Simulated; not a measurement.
# Charge state −1 of H_O in GaBO3 (R-3c)

Aim: the structure, spin and electronic states of H_O in GaBO3 (R-3c) with charge −1. The model is a cell of 80 host atoms with 1 O taken out and 1 H put in.

Main program and level: unnamed code; plane-wave PAW DFT, PBEsol; relaxation and single points of a defect supercell at fixed charge in a uniform background.

**1. Set-up**

The cell holds 80 atoms: 16 Ga, 16 B, 47 O and 1 H. Its edges and angles: a = 10.832 Å, b = 10.832 Å, c = 10.832 Å, α = 50.1°, β = 50.1°, γ = 50.1°. It derives from GaBO3 (space group R-3c). Nearest the centre at fractional (0.625, 0.474, 0.276): H46 at 0.00 Å, B63 at 1.38 Å, Ga72 at 1.99 Å, Ga41 at 1.99 Å, O77 at 2.39 Å, O25 at 2.39 Å, O68 at 2.75 Å, O28 at 2.75 Å. The cell carries charge −1.

Screening for the image-charge correction: ε∞ = (3.90, 3.90, 3.48), ε0 = (10.39, 10.39, 11.08), from a response run on this crystal (DFPT, PBEsol) at that run's own cell.

The cell's shortest repeat is 9.2 Å.

**2. Geometry, PBEsol**

Each atom starts 0.05 Å or so off its site in a random direction: a symmetric start keeps its symmetry, and would miss off-centre moves and Jahn–Teller distortions. Forces are taken at one point at (¼, ¼, ¼). The cell holds 1 electron more than the neutral one, with a uniform background that keeps it neutral on the whole.

Input file qm1.relax/input.yaml:

```yaml
crystal:
  lattice:
    - [4.58490462, 2.64709591, 9.44984534]
    - [-4.58490462, 2.64709591, 9.44984534]
    - [0.0, -5.29419183, 9.44984534]
  atoms:
    - { symbol: Ga, position: [0.25, 0.25, 0.25] }
    - { symbol: Ga, position: [0.0, 0.0, 0.0] }
    - { symbol: B, position: [0.125, 0.125, 0.125] }
    - { symbol: B, position: [0.375, 0.375, 0.375] }
    - { symbol: O, position: [0.47446154, 0.27553846, 0.125] }
    - { symbol: O, position: [0.125, 0.47446154, 0.27553846] }
    - { symbol: O, position: [0.27553846, 0.125, 0.47446154] }
    - { symbol: O, position: [0.375, 0.02553846, 0.22446154] }
    - { symbol: O, position: [0.22446154, 0.375, 0.02553846] }
    - { symbol: O, position: [0.02553846, 0.22446154, 0.375] }
    - { symbol: Ga, position: [0.25, 0.25, 0.75] }
    - { symbol: Ga, position: [0.0, 0.0, 0.5] }
    - { symbol: B, position: [0.125, 0.125, 0.625] }
    - { symbol: B, position: [0.375, 0.375, 0.875] }
    - { symbol: O, position: [0.47446154, 0.27553846, 0.625] }
    - { symbol: O, position: [0.125, 0.47446154, 0.77553846] }
    - { symbol: O, position: [0.27553846, 0.125, 0.97446154] }
    - { symbol: O, position: [0.375, 0.02553846, 0.72446154] }
    - { symbol: O, position: [0.22446154, 0.375, 0.52553846] }
    - { symbol: O, position: [0.02553846, 0.22446154, 0.875] }
    - { symbol: Ga, position: [0.25, 0.75, 0.25] }
    - { symbol: Ga, position: [0.0, 0.5, 0.0] }
    - { symbol: B, position: [0.125, 0.625, 0.125] }
    - { symbol: B, position: [0.375, 0.875, 0.375] }
    - { symbol: O, position: [0.47446154, 0.77553846, 0.125] }
    - { symbol: O, position: [0.125, 0.97446154, 0.27553846] }
    - { symbol: O, position: [0.27553846, 0.625, 0.47446154] }
    - { symbol: O, position: [0.375, 0.52553846, 0.22446154] }
    - { symbol: O, position: [0.22446154, 0.875, 0.02553846] }
    - { symbol: O, position: [0.02553846, 0.72446154, 0.375] }
    - { symbol: Ga, position: [0.25, 0.75, 0.75] }
    - { symbol: Ga, position: [0.0, 0.5, 0.5] }
    - { symbol: B, position: [0.125, 0.625, 0.625] }
    - { symbol: B, position: [0.375, 0.875, 0.875] }
    - { symbol: O, position: [0.47446154, 0.77553846, 0.625] }
    - { symbol: O, position: [0.125, 0.97446154, 0.77553846] }
    - { symbol: O, position: [0.27553846, 0.625, 0.97446154] }
    - { symbol: O, position: [0.375, 0.52553846, 0.72446154] }
    - { symbol: O, position: [0.22446154, 0.875, 0.52553846] }
    - { symbol: O, position: [0.02553846, 0.72446154, 0.875] }
    - { symbol: Ga, position: [0.75, 0.25, 0.25] }
    - { symbol: Ga, position: [0.5, 0.0, 0.0] }
    - { symbol: B, position: [0.625, 0.125, 0.125] }
    - { symbol: B, position: [0.875, 0.375, 0.375] }
    - { symbol: O, position: [0.97446154, 0.27553846, 0.125] }
    - { symbol: H, position: [0.625, 0.47446154, 0.27553846] }
    - { symbol: O, position: [0.77553846, 0.125, 0.47446154] }
    - { symbol: O, position: [0.875, 0.02553846, 0.22446154] }
    - { symbol: O, position: [0.72446154, 0.375, 0.02553846] }
    - { symbol: O, position: [0.52553846, 0.22446154, 0.375] }
    - { symbol: Ga, position: [0.75, 0.25, 0.75] }
    - { symbol: Ga, position: [0.5, 0.0, 0.5] }
    - { symbol: B, position: [0.625, 0.125, 0.625] }
    - { symbol: B, position: [0.875, 0.375, 0.875] }
    - { symbol: O, position: [0.97446154, 0.27553846, 0.625] }
    - { symbol: O, position: [0.625, 0.47446154, 0.77553846] }
    - { symbol: O, position: [0.77553846, 0.125, 0.97446154] }
    - { symbol: O, position: [0.875, 0.02553846, 0.72446154] }
    - { symbol: O, position: [0.72446154, 0.375, 0.52553846] }
    - { symbol: O, position: [0.52553846, 0.22446154, 0.875] }
    - { symbol: Ga, position: [0.75, 0.75, 0.25] }
    - { symbol: Ga, position: [0.5, 0.5, 0.0] }
    - { symbol: B, position: [0.625, 0.625, 0.125] }
    - { symbol: B, position: [0.875, 0.875, 0.375] }
    - { symbol: O, position: [0.97446154, 0.77553846, 0.125] }
    - { symbol: O, position: [0.625, 0.97446154, 0.27553846] }
    - { symbol: O, position: [0.77553846, 0.625, 0.47446154] }
    - { symbol: O, position: [0.875, 0.52553846, 0.22446154] }
    - { symbol: O, position: [0.72446154, 0.875, 0.02553846] }
    - { symbol: O, position: [0.52553846, 0.72446154, 0.375] }
    - { symbol: Ga, position: [0.75, 0.75, 0.75] }
    - { symbol: Ga, position: [0.5, 0.5, 0.5] }
    - { symbol: B, position: [0.625, 0.625, 0.625] }
    - { symbol: B, position: [0.875, 0.875, 0.875] }
    - { symbol: O, position: [0.97446154, 0.77553846, 0.625] }
    - { symbol: O, position: [0.625, 0.97446154, 0.77553846] }
    - { symbol: O, position: [0.77553846, 0.625, 0.97446154] }
    - { symbol: O, position: [0.875, 0.52553846, 0.72446154] }
    - { symbol: O, position: [0.72446154, 0.875, 0.52553846] }
    - { symbol: O, position: [0.52553846, 0.72446154, 0.875] }
  host:
    repeats: [2, 2, 2]
    atoms:
      - { symbol: Ga, position: [0.5, 0.5, 0.5] }
      - { symbol: Ga, position: [0.0, 0.0, 0.0] }
      # ... 8 more atoms of the perfect host
total_charge: -1
basis:
  ecutwfc: 420
  xc_grid: 2
hamiltonian:
  xc: pbesol
kpoints:
  mp_grid: { grid: [1, 1, 1], shift: [0.25, 0.25, 0.25] }
scf:
  occupations: { method: fixed }
  max_iter: 80
output:
  forces: true
  charged_corrections:
    epsilon: [3.9, 3.9, 3.48]
    static_epsilon: [10.39, 10.39, 11.08]
    defect_position: [0.625, 0.474462, 0.275538]
relax:
  f_tol: 0.02
  max_steps: 80
  random_displacement: { amplitude: 0.05, seed: 3139 }
checkpoint:
  write: "../qm1.relax.run"
  compress: false
  write_wavefunctions: true
  write_every: 100000
```

Launch:

```console
> dft run input.yaml --threads 4 --pin off --max-ram 7536MiB --backend cpu --events-out ev --progress --plain --runs-dir out
```

Numbers of over 12 decimals in the logs are rounded to 6 here.

The log of the run:

```text
[... repeated set-up lines and file paths are left out, and long positions are rounded to six places ...]
Engine: dft, aarch64-unknown-linux-gnu
Pseudopotentials: kind: paw
Pseudopotential: Ga, paw, valence charge 13, recommended cutoff 420 eV (normal), Ga.paw
Pseudopotential: B, paw, valence charge 3, recommended cutoff 420 eV (normal), B.paw
Pseudopotential: O, paw, valence charge 6, recommended cutoff 420 eV (normal), O.paw
Pseudopotential: H, paw, valence charge 1, recommended cutoff 420 eV (normal), H.paw
Functional definition: PBEsol
  exchange = pbesol_x
  correlation = pbesol_c
Crystal: 80 atoms, lattice volume = 688.139 Å³
Basis set: ecut = 420 eV, 13447 PW (Γ), exchange–correlation on 150×150×150 points (8 copies of the dense FFT grid, shifted against one another)
Bands: 350, of which v1, the nominal top of the filled ones, is band 270 counted from 1 (269 counted from 0)
Symmetry: 1 space group operations
k-points: 1
Non-local potential: Ga, projectors of the file, l = 0: 2, l = 1: 2, l = 2: 3, l = 3: 1
Non-local potential: B, projectors of the file, l = 0: 2, l = 1: 2, l = 2: 1
Non-local potential: O, projectors of the file, l = 0: 2, l = 1: 2, l = 2: 1
Non-local potential: H, projectors of the file, l = 0: 2, l = 1: 1
PAW form: soft (Blöchl's): semilocal exchange-correlation on the pseudo side does not see the compensation charge
PAW frozen core: Ga, regenerated for the run's functional, and the local potential with it (the file was generated under x = pbe(κ = 0.804, μ = 0.219515), c = pbe(β = 0.066725))
PAW frozen core: B, regenerated for the run's functional, and the local potential with it (the file was generated under x = pbe(κ = 0.804, μ = 0.219515), c = pbe(β = 0.066725))
PAW frozen core: O, regenerated for the run's functional, and the local potential with it (the file was generated under x = pbe(κ = 0.804, μ = 0.219515), c = pbe(β = 0.066725))
PAW one-centre angular grid: Ga, 590 points (default); XC on 64 Gauss nodes
PAW one-centre angular grid: B, 110 points (default); XC on 64 Gauss nodes
PAW one-centre angular grid: O, 110 points (default); XC on 64 Gauss nodes
PAW one-centre angular grid: H, 110 points (default); XC on 64 Gauss nodes
Initial density: superposition of atomic densities (neutral atoms scaled as one to the charged cell's electrons: chi_scale 0, normalization atom), corrected by the library's trained network
Initial wavefunctions: pseudopotential atomic-orbital guess
Functional: x = pbesol(κ = 0.804, μ = 0.123457), c = pbesol(β = 0.046)
SCF iter   1: F=—  HF=-88744.424340 eV  |F-HF|=—  |Δ(HF+E_count)|=         —  Δρ=2.40e-2  dr2=4.87e0  ethr=1.77e-3  ⟨swp⟩=5.0  Hψ=1086  notcnv=0  defer=78
preconditioner: auto → Resta (q_TF=auto, 2.620 Å⁻¹)  ε∞=4.3  [insulator: Δε(μ)=0.167 eV  Ē_g=18.001 eV  n_scr=210 (ndim 8)  ℏωp=32.9 eV  f_vac=0.000  ε∞_Penn≈4.3]
SCF iter   2: F=—  HF=-88743.770679 eV  |F-HF|=—  |Δ(HF+E_count)|=   6.54e-1  Δρ=9.49e-3  dr2=1.27e0  ethr=9.03e-4  ⟨swp⟩=2.0  Hψ=459  notcnv=0  defer=77
SCF iter   3: F=—  HF=-88743.538587 eV  |F-HF|=—  |Δ(HF+E_count)|=   2.32e-1  Δρ=4.36e-3  dr2=1.73e-1  ethr=2.35e-4  ⟨swp⟩=3.0  Hψ=446  notcnv=0  defer=78
SCF iter   4: F=—  HF=-88743.545212 eV  |F-HF|=—  |Δ(HF+E_count)|=   6.63e-3  Δρ=5.96e-3  dr2=7.68e-1  ethr=3.20e-5  ⟨swp⟩=3.0  Hψ=462  notcnv=0  defer=78  recentre
SCF iter   5: F=—  HF=-88743.520813 eV  |F-HF|=—  |Δ(HF+E_count)|=   2.44e-2  Δρ=2.24e-3  dr2=9.12e-2  ethr=3.20e-5  ⟨swp⟩=3.0  Hψ=437  notcnv=0  defer=78
SCF iter   6: F=—  HF=-88743.513807 eV  |F-HF|=—  |Δ(HF+E_count)|=   7.01e-3  Δρ=6.29e-4  dr2=5.93e-3  ethr=1.69e-5  ⟨swp⟩=2.0  Hψ=280  notcnv=0  defer=78
SCF iter   7: F=—  HF=-88743.514986 eV  |F-HF|=—  |Δ(HF+E_count)|=   1.18e-3  Δρ=6.02e-4  dr2=4.98e-3  ethr=1.10e-6  ⟨swp⟩=1.0  Hψ=360  notcnv=0  defer=78
SCF iter   8: F=—  HF=-88743.514918 eV  |F-HF|=—  |Δ(HF+E_count)|=   6.85e-5  Δρ=4.12e-4  dr2=2.34e-3  ethr=9.21e-7  ⟨swp⟩=2.0  Hψ=278  notcnv=0  defer=78
SCF iter   9: F=—  HF=-88743.514911 eV  |F-HF|=—  |Δ(HF+E_count)|=   6.70e-6  Δρ=3.92e-4  dr2=2.30e-3  ethr=4.33e-7  ⟨swp⟩=1.0  Hψ=277  notcnv=0  defer=78
SCF iter  10: F=—  HF=-88743.514835 eV  |F-HF|=—  |Δ(HF+E_count)|=   7.59e-5  Δρ=2.28e-4  dr2=8.26e-4  ethr=4.26e-7  ⟨swp⟩=1.0  Hψ=277  notcnv=0  defer=78
SCF iter  11: F=—  HF=-88743.514795 eV  |F-HF|=—  |Δ(HF+E_count)|=   3.98e-5  Δρ=3.49e-5  dr2=1.98e-5  ethr=1.53e-7  ⟨swp⟩=2.0  Hψ=278  notcnv=0  defer=78
SCF iter  12: F=-88743.514794 eV  HF=-88743.514794 eV  |F-HF|=1.54e-7  |Δ(HF+E_count)|=   8.22e-7  Δρ=4.95e-6  dr2=2.53e-7  ethr=1.85e-9  ⟨swp⟩=4.0  Hψ=848  notcnv=0
SCF 1 converged in 12 iterations: F = -88743.514794 eV  dr2 = 2.53e-7
  greatest PAW one-centre occupation: 0.998 electrons in one spin orbital (limit 2), on the Ga atom at site 70 (counted from 0), in its partial waves of l = 2
relax step   1: F+E_penalty+E_count = -88743.51479432 eV  Δ(F+E_penalty+E_count) = +0.000e0 eV  max|allowed force component| = 3.388e0 eV/Å  Δτ_max = 0.0000 Å  (12 SCF iters, dr2 threshold 1.00e-5 eV, accepted)
[... the SCF cycles and remarks between the steps are left out from here to the last step ...]
relax step   2: F+E_penalty+E_count = -88745.42409073 eV  Δ(F+E_penalty+E_count) = -1.909e0 eV  max|allowed force component| = 1.634e0 eV/Å  Δτ_max = 0.1504 Å  (7 SCF iters, dr2 threshold 1.00e-4 eV, accepted)
relax step   3: F+E_penalty+E_count = -88745.93403132 eV  Δ(F+E_penalty+E_count) = -5.099e-1 eV  max|allowed force component| = 1.248e0 eV/Å  Δτ_max = 0.2000 Å  (6 SCF iters, dr2 threshold 1.00e-4 eV, accepted)
relax step   4: F+E_penalty+E_count = -88746.20847752 eV  Δ(F+E_penalty+E_count) = -2.744e-1 eV  max|allowed force component| = 2.542e-1 eV/Å  Δτ_max = 0.2000 Å  (7 SCF iters, dr2 threshold 1.00e-4 eV, accepted)
relax step   5: F+E_penalty+E_count = -88746.22715066 eV  Δ(F+E_penalty+E_count) = -1.867e-2 eV  max|allowed force component| = 1.960e-1 eV/Å  Δτ_max = 0.1968 Å  (7 SCF iters, dr2 threshold 4.04e-6 eV, accepted)
relax step   6: F+E_penalty+E_count = -88746.24806518 eV  Δ(F+E_penalty+E_count) = -2.091e-2 eV  max|allowed force component| = 8.058e-2 eV/Å  Δτ_max = 0.0766 Å  (6 SCF iters, dr2 threshold 2.40e-6 eV, accepted)
relax step   7: F+E_penalty+E_count = -88746.25850720 eV  Δ(F+E_penalty+E_count) = -1.044e-2 eV  max|allowed force component| = 1.177e-1 eV/Å  Δτ_max = 0.0505 Å  (7 SCF iters, dr2 threshold 1.10e-6 eV, accepted)
relax step   8: F+E_penalty+E_count = -88746.31181637 eV  Δ(F+E_penalty+E_count) = -5.331e-2 eV  max|allowed force component| = 2.966e-1 eV/Å  Δτ_max = 0.1960 Å  (8 SCF iters, dr2 threshold 2.34e-6 eV, accepted)
relax step   9: F+E_penalty+E_count = -88746.36984481 eV  Δ(F+E_penalty+E_count) = -5.803e-2 eV  max|allowed force component| = 4.672e-1 eV/Å  Δτ_max = 0.1917 Å  (7 SCF iters, dr2 threshold 8.80e-5 eV, accepted)
relax step  10: F+E_penalty+E_count = -88746.45915031 eV  Δ(F+E_penalty+E_count) = -8.931e-2 eV  max|allowed force component| = 7.490e-1 eV/Å  Δτ_max = 0.1272 Å  (5 SCF iters, dr2 threshold 1.00e-4 eV, accepted)
relax step  11: F+E_penalty+E_count = -88746.54943397 eV  Δ(F+E_penalty+E_count) = -9.028e-2 eV  max|allowed force component| = 9.520e-1 eV/Å  Δτ_max = 0.0731 Å  (5 SCF iters, dr2 threshold 1.00e-4 eV, accepted)
relax step  12: F+E_penalty+E_count = -88746.58121445 eV  Δ(F+E_penalty+E_count) = -3.178e-2 eV  max|allowed force component| = 1.448e0 eV/Å  Δτ_max = 0.1981 Å  (6 SCF iters, dr2 threshold 1.00e-4 eV, accepted)
relax step  13: F+E_penalty+E_count = -88746.71396132 eV  Δ(F+E_penalty+E_count) = -1.327e-1 eV  max|allowed force component| = 1.396e0 eV/Å  Δτ_max = 0.0801 Å  (5 SCF iters, dr2 threshold 1.00e-4 eV, accepted)
relax step  14: F+E_penalty+E_count = -88746.83230906 eV  Δ(F+E_penalty+E_count) = -1.183e-1 eV  max|allowed force component| = 5.555e-1 eV/Å  Δτ_max = 0.1101 Å  (6 SCF iters, dr2 threshold 1.00e-4 eV, accepted)
relax step  15: F+E_penalty+E_count = -88746.86493469 eV  Δ(F+E_penalty+E_count) = -3.263e-2 eV  max|allowed force component| = 1.875e-1 eV/Å  Δτ_max = 0.0714 Å  (5 SCF iters, dr2 threshold 4.89e-5 eV, accepted)
relax step  16: F+E_penalty+E_count = -88746.88141717 eV  Δ(F+E_penalty+E_count) = -1.648e-2 eV  max|allowed force component| = 8.817e-2 eV/Å  Δτ_max = 0.0338 Å  (6 SCF iters, dr2 threshold 4.01e-6 eV, accepted)
relax step  17: F+E_penalty+E_count = -88746.88460097 eV  Δ(F+E_penalty+E_count) = -3.184e-3 eV  max|allowed force component| = 8.232e-2 eV/Å  Δτ_max = 0.0185 Å  (6 SCF iters, dr2 threshold 8.86e-7 eV, accepted)
relax step  18: F+E_penalty+E_count = -88746.88644748 eV  Δ(F+E_penalty+E_count) = -1.847e-3 eV  max|allowed force component| = 5.977e-2 eV/Å  Δτ_max = 0.0137 Å  (5 SCF iters, dr2 threshold 1.50e-6 eV, accepted)
relax step  19: F+E_penalty+E_count = -88746.88878626 eV  Δ(F+E_penalty+E_count) = -2.339e-3 eV  max|allowed force component| = 5.375e-2 eV/Å  Δτ_max = 0.0417 Å  (6 SCF iters, dr2 threshold 1.88e-6 eV, accepted)
relax step  20: F+E_penalty+E_count = -88746.88987992 eV  Δ(F+E_penalty+E_count) = -1.094e-3 eV  max|allowed force component| = 2.769e-2 eV/Å  Δτ_max = 0.0279 Å  (5 SCF iters, dr2 threshold 1.52e-6 eV, accepted)
SCF iter   1: F=—  HF=-88746.891228 eV  |F-HF|=—  |Δ(HF+E_count)|=         —  Δρ=1.10e-3  dr2=5.95e-3  ethr=1.66e-5  ⟨swp⟩=5.0  Hψ=689  notcnv=0  defer=78
SCF iter   2: F=—  HF=-88746.889851 eV  |F-HF|=—  |Δ(HF+E_count)|=   1.38e-3  Δρ=5.52e-4  dr2=1.37e-3  ethr=1.10e-6  ⟨swp⟩=2.0  Hψ=508  notcnv=0  defer=78
SCF iter   3: F=—  HF=-88746.889470 eV  |F-HF|=—  |Δ(HF+E_count)|=   3.81e-4  Δρ=1.32e-4  dr2=9.46e-5  ethr=2.54e-7  ⟨swp⟩=2.0  Hψ=498  notcnv=0  defer=78
SCF iter   4: F=—  HF=-88746.890577 eV  |F-HF|=—  |Δ(HF+E_count)|=   1.11e-3  Δρ=3.96e-5  dr2=8.03e-6  ethr=1.75e-8  ⟨swp⟩=3.0  Hψ=542  notcnv=0  defer=76
SCF iter   5: F=—  HF=-88746.890576 eV  |F-HF|=—  |Δ(HF+E_count)|=   7.20e-7  Δρ=1.11e-5  dr2=7.56e-7  ethr=1.49e-9  ⟨swp⟩=2.0  Hψ=498  notcnv=0  defer=76
SCF iter   6: F=—  HF=-88746.890576 eV  |F-HF|=—  |Δ(HF+E_count)|=   5.78e-8  Δρ=4.74e-6  dr2=1.23e-7  ethr=1.85e-11  ⟨swp⟩=5.0  Hψ=1118  notcnv=0
SCF iter   7: F=-88746.890576 eV  HF=-88746.890576 eV  |F-HF|=2.23e-9  |Δ(HF+E_count)|=   8.57e-9  Δρ=1.65e-6  dr2=1.81e-8  ethr=1.85e-11  ⟨swp⟩=4.0  Hψ=1041  notcnv=0
SCF 21 converged in 7 iterations: F = -88746.890576 eV  dr2 = 1.81e-8
relax step  21: F+E_penalty+E_count = -88746.89057613 eV  Δ(F+E_penalty+E_count) = -6.962e-4 eV  max|allowed force component| = 1.966e-2 eV/Å  Δτ_max = 0.0281 Å  (7 SCF iters, accepted)
NSCF: frozen V_eff on 1 k-points
the band table was solved once a step of the walk had ended and its energy, with any forces and stress, was formed, with the checks that follow a solve (1455 applications of the Hamiltonian). They found nothing against the state; [...]
SCF converged after 7 iterations
Free energy (F): -88746.890576 eV
Harris-Foulkes:  -88746.890576 eV  (|F-HF|=2.23e-9)
Internal energy: -88746.890576 eV  (E = F + TS)
E sigma→0 (E₀):  -88746.890576 eV
Fermi energy:    10.044651 eV
--- Per-component energies (eV) ---
  E_band       = -593.479092
  E_kinetic    = 10964.402759
  E_local      = -44270.342071  (includes V_loc(G=0)·N_el)
  E_nonlocal   = 9438.820897
  E_hartree    = 18909.945742
  E_xc         = -5011.197098
  E_vxc        = -5914.730303  (∫ρ·V_xc dr)
  E_paw        = -39764.756358  (= ΣΔE_a)
  E_vpaw       = -8631.634525  (= ΣTr[D̂ρ^β])
  E_aug_tail   = 0.115248  (compensation charges beyond the density's cutoff)
  E_ewald      = -39029.581247
  E_core_change = 15.701552  (= ΣΔE_core)
  E_smearing   = -0.000000  (= −TS)
  E_closure    = 0.000000  (closes the sum)
  E_deformation_potential = -16.979374  (in the stress; not in F)
  Σ components = -88746.890576   (vs F -88746.890576, Δ=0.00e0)
--- Forces (eV/Å), atoms counted from 1 ---
  atom   1  Ga     0.00021166    -0.00129004     0.00156353
  atom   2  Ga    -0.00091187     0.00120503    -0.00103417
  [... 22 atoms left out ...]
  atom  25  O      0.00333392    -0.00966859     0.00434111
  [... 1 atom left out ...]
  atom  27  O      0.01056788    -0.00156984    -0.00049320
  atom  28  O      0.00443685    -0.00300167     0.00310194
  [... 12 atoms left out ...]
  atom  41  Ga    -0.00973795     0.00785899    -0.00314972
  [... 3 atoms left out ...]
  atom  45  O      0.00009743     0.00347230     0.00338537
  atom  46  H      0.00904127    -0.00346400    -0.01061862
  [... 16 atoms left out ...]
  atom  63  B     -0.00298328     0.00542351    -0.00425768
  [... 4 atoms left out ...]
  atom  68  O      0.00543521     0.00370157     0.00622629
  [... 3 atoms left out ...]
  atom  72  Ga    -0.00411652     0.01245629    -0.01098653
  [... 4 atoms left out ...]
  atom  77  O      0.00147490    -0.00757259     0.00727536
  [... 3 atoms left out ...]
  max |Σ_I F_I| component: 2.35e-4 eV/Å
--- Charged-cell corrections in eV (Makov–Payne, q = -1.000 e, ε = [10.390, 10.390, 11.080]) ---
  F (periodic)     = -88746.890576  (uncorrected; the corrections below are reported, never added to it)
  E_corr1          = +0.220341  (monopole, q²α_M/2ε̄L, of the cell on which ε is isotropic)
  F Makov-Payne    = -88746.670235  (F + E_corr1; no measured alignment; for a localised charge, not one spread in a band: unchecked)
  no potential alignment in this run, which stands beside a crystal: run the host's input off dft write-host-input, and read the two finished runs by dft place-levels (neither reads a slab, a wire or a sheet, whose cell leaves a vacuum)
--- Band table (eV) ---
  k-point 0: bands = ["-12.4294", "-12.0434", "-11.5916", "-11.5650", [... 342 left out ...] "20.1928", "20.3624", "20.4501", "20.5281"]
--- Relaxed structure (21 steps of the walk, 21 accepted, 0 SCFs on fresh bases) ---
  F+E_penalty+E_count = -88746.89057613 eV   max|allowed force component| = 1.966e-2 eV/Å
  atoms:
    - { symbol: Ga, position: [0.251933, 0.254104, 0.243532] }
    - { symbol: Ga, position: [0.003195, -0.000255, -0.003884] }
    [... 22 atoms left out ...]
    - { symbol: O, position: [0.470401, 0.767045, 0.135813] }
    [... 1 atom left out ...]
    - { symbol: O, position: [0.267694, 0.629074, 0.473545] }
    - { symbol: O, position: [0.370673, 0.523435, 0.225493] }
    [... 12 atoms left out ...]
    - { symbol: Ga, position: [0.751827, 0.244290, 0.243432] }
    [... 3 atoms left out ...]
    - { symbol: O, position: [0.970713, 0.276885, 0.125639] }
    - { symbol: H, position: [0.612541, 0.463480, 0.206828] }
    [... 16 atoms left out ...]
    - { symbol: B, position: [0.619510, 0.603878, 0.162075] }
    [... 4 atoms left out ...]
    - { symbol: O, position: [0.880586, 0.526288, 0.226797] }
    [... 3 atoms left out ...]
    - { symbol: Ga, position: [0.526892, 0.518019, 0.453689] }
    [... 4 atoms left out ...]
    - { symbol: O, position: [0.772198, 0.618317, 0.998074] }
    [... 3 atoms left out ...]
```

Elapsed: 3.2 min, on 4 threads of Arm Neoverse V2, shared host; peak memory 1.8 GiB; 12 min of CPU time.

(Part 1 of 2 ends here.)

[Logs are printed without paths, hosts, clocks, repeated set-up lines and the standing remarks that a program may print on its own settings, such as how far it seeks lower states.]

[Hosts, paths, dates, database ids (printed as entryN), source tags and the programs' standing remarks are cut or masked in the printed files.]

[A defect's name tells the site on which it was built; relaxed atoms can leave that site.]

[For some hosts the program warned that the k-mesh of the response run may be too coarse for force constants and the static dielectric constant; such warnings are not shown here.]
